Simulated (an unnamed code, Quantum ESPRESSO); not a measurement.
## Pb: heat capacity C_V against temperature, fitted and tested on a withheld row

This is not the structure that Pb takes at ambient pressure and room temperature (fcc); it is a model or a phase of other conditions.

System: Pb, 2 Pb in the cell, space group P6_3/mmc. Cell as run: a = 3.424, b = 3.424, c = 5.702 Å, angles 90.0, 90.0, 120.0°, 2 atoms.

Method: DFT LDA, scalar-relativistic, plane waves, PseudoDojo norm-conserving pseudopotentials (Quantum ESPRESSO 7.5). Settings shared by all rows: cutoff 56 Ry, 12×12×8 k-mesh, Marzari-Vanderbilt occupations, smearing width 0.02 Ry, 3×3×2 q-mesh, acoustic sum rule “crystal”, DOS mesh 15×15×8. These are harmonic frequencies at zero temperature: anharmonic shifts and linewidths and thermal expansion are left out. Spin-orbit coupling is left out, which can matter for the heavy elements here.

Harmonic thermodynamic functions per atom, summed over the density of states scaled to three modes an atom; melting is ignored.

Computed values, one withheld:

```
temperature (K)  heat capacity C_V (J/mol-atom/K)
              0                              0.00
             50                             20.85
            100                             23.80
            200                             24.65
            300                                 ?
            400                             24.87
            500                             24.90
            600                             24.91
            700                             24.92
            800                             24.92
            900                             24.93
           1000                             24.93
```

Q: Choose a law, fit it, and give the withheld heat capacity C_V (temperature = 300 K).

**Law.** At high temperature the harmonic heat capacity approaches 3R as C_V = 3R (1 − Θ²/20T² + b/T⁴), a parabola in 1/T², with Θ the second-moment Debye temperature. Only rows above 0.85 × 3R are used. In symbols, C_V = c0 + c1 w + c2 w², w = 10⁴/T², with heat capacity C_V in J/mol-atom/K.

**Fit.** Least squares on 9 rows gives c0 = 24.9431, c1 = -1.1784 and c2 = 0.035333.

```
temperature (K)         w  computed     fit  computed − fit
            100         1     23.80  23.800           0.000
            200      0.25     24.65  24.651          -0.001
            400    0.0625     24.87  24.870           0.000
            500      0.04     24.90  24.896           0.004
            600  0.027778     24.91  24.910           0.000
            700  0.020408     24.92  24.919           0.001
            800  0.015625     24.92  24.925          -0.005
            900  0.012346     24.93  24.929           0.001
           1000      0.01     24.93  24.931          -0.001
```

The intercept, 24.94, stands against 3R = 24.94 J/(mol K). From the linear term, Θ = √(−20 × 10⁴ c1 / c0) = 97.2 K.

**Prediction.** At temperature = 300 K, w = 0.11111, so the law predicts 24.813 J/mol-atom/K. The computed value is 24.81 J/mol-atom/K, within one unit of its last digit of the prediction. The row lies between fitted rows, so this is an interpolation. The miss is of the size of the rounding of the printed values.

Wall times in the study that this comes from, which may hold more runs than are used here (LDA, Pb, 2 atoms, k-mesh 12×12×8, cutoff 56 Ry, q-mesh 3×3×2), on shared hosts:

| program | run | hardware | wall time |
| --- | --- | --- | --- |
| Quantum ESPRESSO's ph.x | phonons by linear response | 4 MPI ranks of Arm Neoverse V2 | 60 min |
| Quantum ESPRESSO's matdyn.x | phonon density of states, Eliashberg function | 1 thread of Arm Neoverse V2 | 6.1 s |

Each time is that of one step. Some steps read the files of earlier runs, which need not all be listed here.

[Host names and launcher messages were left out of these logs when they were recorded.]

[Logs are printed without paths, hosts, clocks, repeated set-up lines and the standing remarks that a program may print on its own settings, such as how far it seeks lower states.]

[Hosts, paths, dates, database ids (printed as entryN), source tags and the programs' standing remarks are cut or masked in the printed files.]
